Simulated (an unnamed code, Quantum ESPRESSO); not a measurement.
# CsH (Pm-3m): potentials for phonons, part 3 of 3

Wanted: the same phonon run on CsH (Pm-3m) at several levels.

Quantum ESPRESSO 7.5; DFT LDA, scalar-relativistic, plane waves, PseudoDojo norm-conserving pseudopotentials.

So far, mean static dielectric tensor (ions relaxed, fixed cell): step 6 (modes with the sum rule) 12.4.

## (10) Linear response at Γ, LDA, GBRV ultrasoft

Level of this step: DFT LDA, scalar-relativistic, plane waves, GBRV ultrasoft pseudopotentials (Quantum ESPRESSO).

It starts from a fresh copy of the ground state of step 9.

ph.in

```
phonons
 &inputph
    prefix='x',
    outdir='./tmp',
    fildyn='g.dyn',
    tr2_ph=1.0d-18,
    epsil=.true.,
 /
0.000000000 0.000000000 0.000000000
```

Launch:

```
OMP_NUM_THREADS=1 mpirun -n 2 ph.x -nk 2 -in ph.in > ph.out
```

What it wrote:

```text
[banners, grids, parts of the stress and lines that vanish by symmetry left out]
[banner, memory and clock lines left out]
Program PHONON v.7.5

[...]
Exchange-correlation= PZ
                           (   1   1   0   0   0   0   0)
[...]
kinetic-energy cut-off    =      40.0000  Ry
     charge density cut-off    =     240.0000  Ry
     convergence threshold     =      1.0E-18
[...]
Exchange-correlation= PZ
                           (   1   1   0   0   0   0   0)
[...]
q = (   0.0000000   0.0000000   0.0000000 )
     49 Sym.Ops. (with q -> -q+G )
     G cutoff =  286.0687  (  20341 G-vectors)     FFT grid: ( 36, 36, 36)
     G cutoff =  190.7125  (  11067 G-vectors)  smooth grid: ( 27, 27, 27)
     number of k points=    20
[...]
Mode symmetry, O_h (m-3m)  point group:
[...]
Dielectric constant
[...]
End of electric fields calculation
          Dielectric constant in cartesian axis
[...]
Ey  (        0.00000        1.16949        0.00000 )
      Ez  (        0.00000        0.00000        1.16949 )
           atom    2  H     Mean Z*:       -1.17425
      Ex  (       -1.17425        0.00000        0.00000 )
      Ey  (        0.00000       -1.17425        0.00000 )
      Ez  (        0.00000        0.00000       -1.17425 )
          Effective charges Sum: Mean:       -0.00476
[...]
Effective charges (d Force / dE) in cartesian axis with asr applied:
           atom    1  Cs    Mean Z*:        1.17187
[...]
atom    2  H     Mean Z*:       -1.17187
[...]
q = (    0.000000000   0.000000000   0.000000000 )
[...]
freq (    1) =      -0.170408 [THz] =      -5.684193 [cm-1]
     freq (    2) =      -0.170408 [THz] =      -5.684193 [cm-1]
     freq (    3) =      -0.170408 [THz] =      -5.684193 [cm-1]
     freq (    4) =      12.585549 [THz] =     419.808716 [cm-1]
     freq (    5) =      12.585549 [THz] =     419.808716 [cm-1]
     freq (    6) =      12.585549 [THz] =     419.808716 [cm-1]
[...]
Mode symmetry, O_h (m-3m)  point group:
     freq (   1-   3) =         -5.7  [cm-1]   --> T_1u G_15  G_4- I
     freq (   4-   6) =        419.8  [cm-1]   --> T_1u G_15  G_4- I
```

This step gave:

| Quantity | Value |
| --- | --- |
| miss of the charge sum rule | 0.004760 e |
| largest acoustic frequency at the zone centre before the sum rule | -5.68 cm⁻¹ |
| highest optical zone-centre mode (no LO-TO term) | 419.8 cm⁻¹ |
| lowest optical zone-centre mode | 419.8 cm⁻¹ |
| mean high-frequency dielectric constant | 4.261 |
| largest Born charge in size (third of the trace) | 1.174 e |

Optical modes; normalised displacements of the dynamical-matrix file. Modes at Γ, with each element's share of the kinetic energy:

| mode | frequency (cm⁻¹) | symmetry | Cs % | H % |
| --- | --- | --- | --- | --- |
| 1 | 419.8 | T1u | 1 | 99 |
| 2 | 419.8 | T1u | 1 | 99 |
| 3 | 419.8 | T1u | 1 | 99 |

The acoustic modes at Γ come out as far as 5.7 cm⁻¹ from zero, where they should vanish, a small numerical error; the Born charges miss their sum rule by 0.0048 e, which is good.

## (11) Zone-centre analysis, LDA, GBRV ultrasoft

dynmat.in

```
 &input
    fildyn='g.dyn',
    asr='simple',
    lperm=.true.,
 /
```

Launch:

```
dynmat.x -in dynmat.in > dynmat.out
```

What it wrote:

```text
[banners, grids, parts of the stress and lines that vanish by symmetry left out]
[banner, memory and clock lines left out]
Program DYNMAT v.7.5

     Reading Dynamical Matrix from file g.dyn
     ...Force constants read
     ...epsilon and Z* read
     A direction for q was not specified:TO-LO splitting will be absent

     Polarizability (A^3 units)
     multiply by 0.479190 for Clausius-Mossotti correction
        12.411242    0.000000    0.000000
         0.000000   12.411242    0.000000
[...]
IR activities are in (D/A)^2/amu units

# mode   [cm-1]    [THz]      IR
    1     -0.00   -0.0000    0.0000
    2     -0.00   -0.0000    0.0000
    3     -0.00   -0.0000    0.0000
    4    419.79   12.5849   31.6700
    5    419.79   12.5849   31.6700
    6    419.79   12.5849   31.6700

Electronic dielectric permittivity tensor (relative, adimensional)
[...]
... with zone-center polar mode contributions
[...]
-0.000000   12.273854    0.000000
        -0.000000    0.000000   12.273854
```

Read from the output:

| Item | Value |
| --- | --- |
| mean static dielectric constant | 12.27 |

Zone-centre frequencies as printed; negative means imaginary. Modes:

| mode | frequency (cm⁻¹) |
| --- | --- |
| 1 | 0 |
| 2 | 0 |
| 3 | 0 |
| 4 | 419.8 |
| 5 | 419.8 |
| 6 | 419.8 |

With LDA and GBRV ultrasoft the highest optical mode lies at 420 cm⁻¹, +1.0 % from the first level, in a cell 0.5 % smaller.

## (12) All levels side by side

Simple sum rule. Levels:

| functional | potentials | ecutwfc (Ry) | volume (Å³/atom) | pressure (GPa) | gap (eV) | mode 4 (cm⁻¹) | mode 5 (cm⁻¹) | mode 6 (cm⁻¹) | mean ε∞ |
| --- | --- | --- | --- | --- | --- | --- | --- | --- | --- |
| LDA | PseudoDojo norm-conserving | 74 | 24.05 | -0.01 | 2.42 | 415.6 | 415.6 | 415.6 | 4.252 |
| LDA | GBRV ultrasoft | 40 | 23.92 | 0 | 2.426 | 419.8 | 419.8 | 419.8 | 4.261 |

## (13) A second program

A second program on the same cell, potentials, cutoff and meshes tests the implementation of the phonon response, not its convergence. Its field response is summed in its own way. Its k mesh is centred on Γ.

This step: DFT LDA, scalar-relativistic, plane waves, PseudoDojo norm-conserving pseudopotentials (unnamed code).

input.yaml

```yaml
crystal:
  lattice:
    - [3.636554869, 0.0, 0.0]
    - [0.0, 3.636554869, 0.0]
    - [0.0, 0.0, 3.636554869]
  atoms:
    - { symbol: Cs, position: [0.0, 0.0, 0.0] }
    - { symbol: H, position: [0.5, 0.5, 0.5] }
kpoints:
  mp_grid: { grid: [6, 6, 6] }
hamiltonian:
  xc: lda
  pseudopotentials: { kind: nc, accuracy: standard }
scf:
  occupations: { method: fixed }
output:
  eigenvalues: true
basis:
  ecutwfc: 1006.821
phonons:
  method: dfpt
  dielectric: true
  rigid_motions: translations
```

Launch:

```
dft run input.yaml --threads 2 --pin off --max-ram 4096MiB --backend cpu --events-out ev --progress --plain --runs-dir out
```

What it wrote:

```text
Warning: basis.ecutwfc = 1006.821 eV is below the records' recommended 1006.821291 eV, and the density's cutoff is lower with it unless basis.ecutrho_ratio is high enough to keep the records' density cutoff: compare with a run at a higher cutoff
Engine: dft, x86_64-unknown-linux-gnu
Pseudopotentials: kind: nc
Pseudopotential: Cs, nc, valence charge 9, recommended cutoff 653.07327 eV (normal), Cs.nc.paw (PseudoDojo's, or run here from an input of PseudoDojo's; its table is named by hamiltonian.pseudopotentials.accuracy)
Pseudopotential: H, nc, valence charge 1, recommended cutoff 1006.821291 eV (normal), H.nc.paw (PseudoDojo's, or run here from an input of PseudoDojo's; its table is named by hamiltonian.pseudopotentials.accuracy)
Functional definition: SPW92
  exchange = slater_x
  correlation = pw_c
Crystal: 2 atoms, lattice volume = 48.092 Å³
Basis set: ecut = 1006.821 eV, 3431 PW (Γ), exchange–correlation on 80×80×80 points (8 copies of the dense FFT grid, shifted against one another)
Bands: 9, of which v1, the nominal top of the filled ones, is band 5 counted from 1 (4 counted from 0)
Symmetry: 48 space group operations
k-points: 40 of 216 (irreducible under 8 space group operations, time reversal used)
Non-local potential: Cs, projectors of the file, l = 0: 2, l = 1: 2, l = 2: 2, l = 3: 2
Non-local potential: H, projectors of the file, l = 0: 2, l = 1: 1
Initial density: superposition of atomic densities (chi_scale 0.1, normalization cell, long waves kept (reshape's long-wave potential 0.00 eV rms))
Initial wavefunctions: pseudopotential atomic-orbital guess
Functional: x = slater, c = lda
SCF iter   1: F=—  HF=-654.355796 eV  |F-HF|=—  |Δ(HF+E_count)|=         —  Δρ=3.92e-2  dr2=1.22e0  ethr=3.10e-3  ⟨swp⟩=5.4  Hψ=2435  notcnv=0  defer=69
preconditioner: auto → none  [insulator: Δε(μ)=3.588 eV  Ē_g=11.808 eV  n_scr=6 (ndim 8)  ℏωp=15.1 eV  f_vac=0.000  ε∞_Penn≈2.6]
SCF iter   2: F=—  HF=-653.877144 eV  |F-HF|=—  |Δ(HF+E_count)|=   4.79e-1  Δρ=5.05e-3  dr2=1.79e-2  ethr=3.10e-3  ⟨swp⟩=3.1  Hψ=898  notcnv=0  defer=78
SCF iter   3: F=—  HF=-653.874844 eV  |F-HF|=—  |Δ(HF+E_count)|=   2.30e-3  Δρ=2.57e-3  dr2=1.92e-3  ethr=1.79e-4  ⟨swp⟩=2.5  Hψ=832  notcnv=0  defer=79
SCF iter   4: F=—  HF=-653.875356 eV  |F-HF|=—  |Δ(HF+E_count)|=   5.12e-4  Δρ=3.90e-4  dr2=6.36e-5  ethr=1.92e-5  ⟨swp⟩=2.1  Hψ=472  notcnv=0  defer=79
SCF iter   5: F=—  HF=-653.875352 eV  |F-HF|=—  |Δ(HF+E_count)|=   4.28e-6  Δρ=5.30e-5  dr2=1.23e-6  ethr=6.36e-7  ⟨swp⟩=2.4  Hψ=576  notcnv=0  defer=79
SCF iter   6: F=—  HF=-653.875344 eV  |F-HF|=—  |Δ(HF+E_count)|=   8.18e-6  Δρ=4.98e-6  dr2=1.10e-8  ethr=1.23e-8  ⟨swp⟩=2.2  Hψ=572  notcnv=0  defer=76
SCF iter   7: F=—  HF=-653.875344 eV  |F-HF|=—  |Δ(HF+E_count)|=   2.16e-9  Δρ=7.82e-7  dr2=2.84e-10  ethr=1.10e-10  ⟨swp⟩=2.5  Hψ=592  notcnv=0  defer=76
SCF iter   8: F=-653.875344 eV  HF=-653.875344 eV  |F-HF|=2.27e-13  |Δ(HF+E_count)|=  4.81e-11  Δρ=5.82e-8  dr2=1.02e-12  ethr=1.00e-12  ⟨swp⟩=14.7  Hψ=4406  notcnv=0
SCF 1 converged in 8 iterations: F = -653.875344 eV  dr2 = 1.02e-12
DFPT response loops at Γ: preconditioner auto → none (the input reference at scf.mixing.eps_inf says where Resta's filter doesn't serve); β = 0.50; Broyden in place of MSR1
── the response to a field inside a basis, on 6×6×6 k-points: an SCF that follows is theirs, and a resumed run solves both again ──
Bands: 6, of which v1, the nominal top of the filled ones, is band 5 counted from 1 (4 counted from 0)
k-points: 10 of 216
Initial density: handed on by an earlier stage of this run
Initial wavefunctions: pseudopotential atomic-orbital guess (no wavefunctions were taken with the density)
Eigensolver: Dense (10 Hₖ)
SCF iter   1: F=—  HF=-653.875048 eV  |F-HF|=—  |Δ(HF+E_count)|=         —  Δρ=4.32e-5  dr2=3.43e-7  ethr=1.00e-1
preconditioner: auto → none  [insulator: Δε(μ)=3.040 eV  Ē_g=10.268 eV  n_scr=6 (ndim 8)  ℏωp=15.1 eV  f_vac=0.000  ε∞_Penn≈3.2]
SCF iter   2: F=-653.875048 eV  HF=-653.875048 eV  |F-HF|=3.67e-8  |Δ(HF+E_count)|=   2.57e-8  Δρ=2.12e-5  dr2=3.07e-8  ethr=3.43e-9
SCF 1 converged in 2 iterations: F = -653.875048 eV  dr2 = 3.07e-8
DFPT response loops at Γ: mixed as the last ones told, above
WARN: field response: ε∞ stands inside a basis, on 6×6×6 points; the force constants stand on the 6×6×6 k-mesh, whose period is 11.11 times the interband length at k = (-0.5000, -0.5000, -0.5000), direct gap 2.420 eV, under 14: take them and everything formed from them as unconverged, and compare with a denser kpoints.mp_grid
SCF converged after 8 iterations
Free energy (F): -653.875344 eV
Harris-Foulkes:  -653.875344 eV  (|F-HF|=2.27e-13)
Internal energy: -653.875344 eV  (E = F + TS)
E sigma→0 (E₀):  -653.875344 eV
Fermi energy:    5.380832 eV
--- Per-component energies (eV) ---
  E_band       = -40.663047
  E_kinetic    = 155.308525
  E_local      = -280.023213  (includes V_loc(G=0)·N_el)
  E_nonlocal   = 89.896014
  E_hartree    = 66.842653
  E_xc         = -196.692479
  E_vxc        = -139.529676  (∫ρ·V_xc dr)
  E_ewald      = -489.206845
  E_smearing   = -0.000000  (= −TS)
  E_closure    = 0.000000  (closes the sum)
  Σ components = -653.875344   (vs F -653.875344, Δ=0.00e0)
--- Band table (eV; the first three rows and the last of 40) ---
  k-point 0: bands = ["-16.4486", "-2.1159", "-2.1159", "-2.1159", "3.2244", "8.5271", "8.5271", "13.6552", "15.7774"]
  k-point 1: bands = ["-16.3873", "-2.7878", "-2.0589", "-2.0589", "3.7451", "8.7125", "9.1872", "12.6986", "13.7617"]
  k-point 2: bands = ["-16.2595", "-3.8455", "-1.9411", "-1.9411", "4.7186", "8.8863", "9.1622", "12.2538", "12.2538"]
  k-point 39: bands = ["-15.7200", "-3.4791", "-3.4791", "-3.4791", "5.3808", "7.8011", "7.8011", "7.8011", "17.4230"]
--- Phonons (Γ-DFPT): 2 representative perturbations + reference, on 40 of 216 k-points (Σ response iterations 6) ---
  k mesh reduced under 8 symmetry operations, with k and −k counted as one. Each operation leaves every solved perturbation unchanged. A smaller set is not considered because the run solves the response to a homogeneous field
  ASR residual: 2.615e-5 → 0.000e0 eV/Å²; symmetrization residual: 5.743e-8 eV/Å²
  ASR residual per site (eV/Å²): 2.62e-5 9.47e-6
  Γ frequencies (cm⁻¹): 0.00 0.00 0.00 415.68 415.68 415.68
  ε∞ (high-frequency dielectric tensor):
        4.204096     0.000000     0.000000
        0.000000     4.204096     0.000000
        0.000000     0.000000     4.204096
  ε⁰ (static dielectric tensor: ions relaxed, cell fixed):
       12.192346     0.000000     0.000000
        0.000000    12.192346    -0.000000
        0.000000    -0.000000    12.192346
  ε⁰ − ε∞ (ionic part):
        7.988251     0.000000     0.000000
        0.000000     7.988251    -0.000000
        0.000000    -0.000000     7.988251
  softest optical mode at Γ: 415.68 cm⁻¹; the repairs (sum rule, projections) moved no ω² at Γ by more than (1.63 cm⁻¹)²
  Born effective charges Z* (e; rows j = field, columns β = displacement):
    site 0:
         1.16172    0.00000    0.00000
        -0.00000    1.16172   -0.00000
         0.00000    0.00000    1.16172
    site 1:
        -1.16172   -0.00000    0.00000
         0.00000   -1.16172    0.00000
         0.00000    0.00000   -1.16172
  Z* charge neutrality: 7.588e-4 e pre-enforcement
  solved inside a basis spanned on kpoints, on 6×6×6 k-points, its susceptibility summed on 10×10×10: ε∞ is read to err by 1.6e-2, Z* by 9.9e-3 e (field_mesh: kpoints solves on kpoints); Z* is corrected for what the basis lacks
  optical modes at Γ without the LO–TO term, one row a degenerate level:
      ω (cm⁻¹)  modes    IR ((D/Å)²/amu)
        415.68      3            93.3697
  optical modes at Γ + LO–TO along q̂ = [1.0000, 0.0000, 0.0000]:
      ω (cm⁻¹)  modes    IR ((D/Å)²/amu)
        415.68      2            62.2465
        707.89      1            31.1232
  optical modes at Γ + LO–TO along q̂ = [0.0000, 1.0000, 0.0000]:
      ω (cm⁻¹)  modes    IR ((D/Å)²/amu)
        415.68      2            62.2465
        707.89      1            31.1232
  optical modes at Γ + LO–TO along q̂ = [0.0000, 0.0000, 1.0000]:
      ω (cm⁻¹)  modes    IR ((D/Å)²/amu)
        415.68      2            62.2465
        707.89      1            31.1232
```

The job ended after 12 s (2 threads; peak memory 0.57 GiB).

Numbers from this step:

| Item | Value |
| --- | --- |
| gap on the k-mesh | 2.420 eV |
| volume per atom | 24.05 Å³ |
| sum-rule residual before enforcement | 2.62e-5 eV/Å² |
| miss of the charge sum rule | 7.59e-4 e |
| estimated error of the dielectric tensor | 0.01626 |
| estimated error of the Born charges | 0.009905 e |
| highest optical zone-centre mode (no LO-TO term) | 415.7 cm⁻¹ |
| lowest optical zone-centre mode | 415.7 cm⁻¹ |
| mean high-frequency dielectric constant | 4.204 |
| largest Born charge in size (third of the trace) | 1.162 e |
| mean static dielectric constant | 12.19 |
| highest mode moved by the LO-TO term | 707.9 cm⁻¹ |

Transverse modes. Lines of the infrared spectrum (strongest = 100):

| position (cm⁻¹) | label | IR intensity ((D/Å)²/amu), degenerate modes summed, relative |
| --- | --- | --- |
| 416 | T1u | 100 |

The log warns that the force constants on this k mesh are to be taken as unconverged.

## (14) The two compared: QE PseudoDojo and the unnamed code, PseudoDojo

Worked out from the results:

- root-mean-square difference: 0.04 cm⁻¹
- largest difference: 0.04 cm⁻¹

Frequencies side by side, by row:

| q (reciprocal lattice) | mode | QE PseudoDojo (cm⁻¹) | unnamed code, PseudoDojo (cm⁻¹) |
| --- | --- | --- | --- |
| 0 0 0 | 1 | 0 | 0 |
| 0 0 0 | 2 | 0 | 0 |
| 0 0 0 | 3 | 0 | 0 |
| 0 0 0 | 4 | 415.6 | 415.7 |
| 0 0 0 | 5 | 415.6 | 415.7 |
| 0 0 0 | 6 | 415.6 | 415.7 |

The two runs side by side. Further quantities:

| quantity | QE PseudoDojo | unnamed code, PseudoDojo |
| --- | --- | --- |
| mean ε∞ | 4.252 | 4.204 |
| largest Born charge in size (e; the first before, the second after the charge sum rule) | 1.176 | 1.162 |

At the zone centre the largest difference (acoustic modes at Γ apart) is 0.010 % of the highest mode.

## (15) Summary of results

| Quantity | Value |
| --- | --- |
| space group after relaxation | Pm-3m |
| volume per atom | 24.0 Å³ |
| gap on the k-mesh | 2.42 eV |
| highest optical zone-centre mode (no LO-TO term) | 415.6 cm⁻¹ |
| highest mode moved by the LO-TO term | 710.0 cm⁻¹ |
| mean high-frequency dielectric constant | 4.25 |
| largest Born charge in size (third of the trace) | 1.18 e |
| mean static dielectric constant | 12.4 |
| imaginary optical modes at the zone centre, first level (no q mesh in this session) | none |
| highest listed optical mode, LDA with PseudoDojo NC | 415.6 cm⁻¹ |
| highest listed optical mode, LDA with GBRV ultrasoft | 419.8 cm⁻¹ |
| largest difference from the unnamed code, PseudoDojo | 0.04 cm⁻¹ |

What this shows: Counted from their means, the levels span 0.5 % in volume and 1.0 % in the highest listed mode, with one functional throughout. At the LDA level the optical modes of CsH (Pm-3m) at the zone centre (no LO-TO term) lie at 416 cm⁻¹. Along the directions run, the highest mode that the macroscopic field moves lies at 710 cm⁻¹. Lattice motion raises the mean dielectric constant from 4.252 to 12.40. The Lyddane-Sachs-Teller relation holds: (ωLO/ωTO)² is 2.92 and ε₀/ε∞ is 2.92. QE PseudoDojo and the unnamed code, PseudoDojo agree to 0.04 cm⁻¹ (0.010 % of the highest mode compared) on all solved modes but the acoustic ones at Γ, without the LO-TO term. The highest LO mode, which hangs on the field response, is 710 against 708 cm⁻¹. These are harmonic frequencies at zero temperature: anharmonic shifts and linewidths and thermal expansion are left out. Spin-orbit coupling is left out, which can matter for the heavy elements here. The LDA runs differ in the fit of the correlation energy, Perdew-Zunger in some and Perdew-Wang in others. The unnamed code's log warns that force constants on this k mesh are to be taken as unconverged, an error that the frequencies of both programs share. The structure comes from a database and need not be the phase that is stable at ambient conditions.

[Host names and launcher messages were left out of these logs when they were recorded.]

[Logs are printed without paths, hosts, clocks, repeated set-up lines and the standing remarks that a program may print on its own settings, such as how far it seeks lower states.]

[Hosts, paths, dates, database ids (printed as entryN), source tags and the programs' standing remarks are cut or masked in the printed files.]
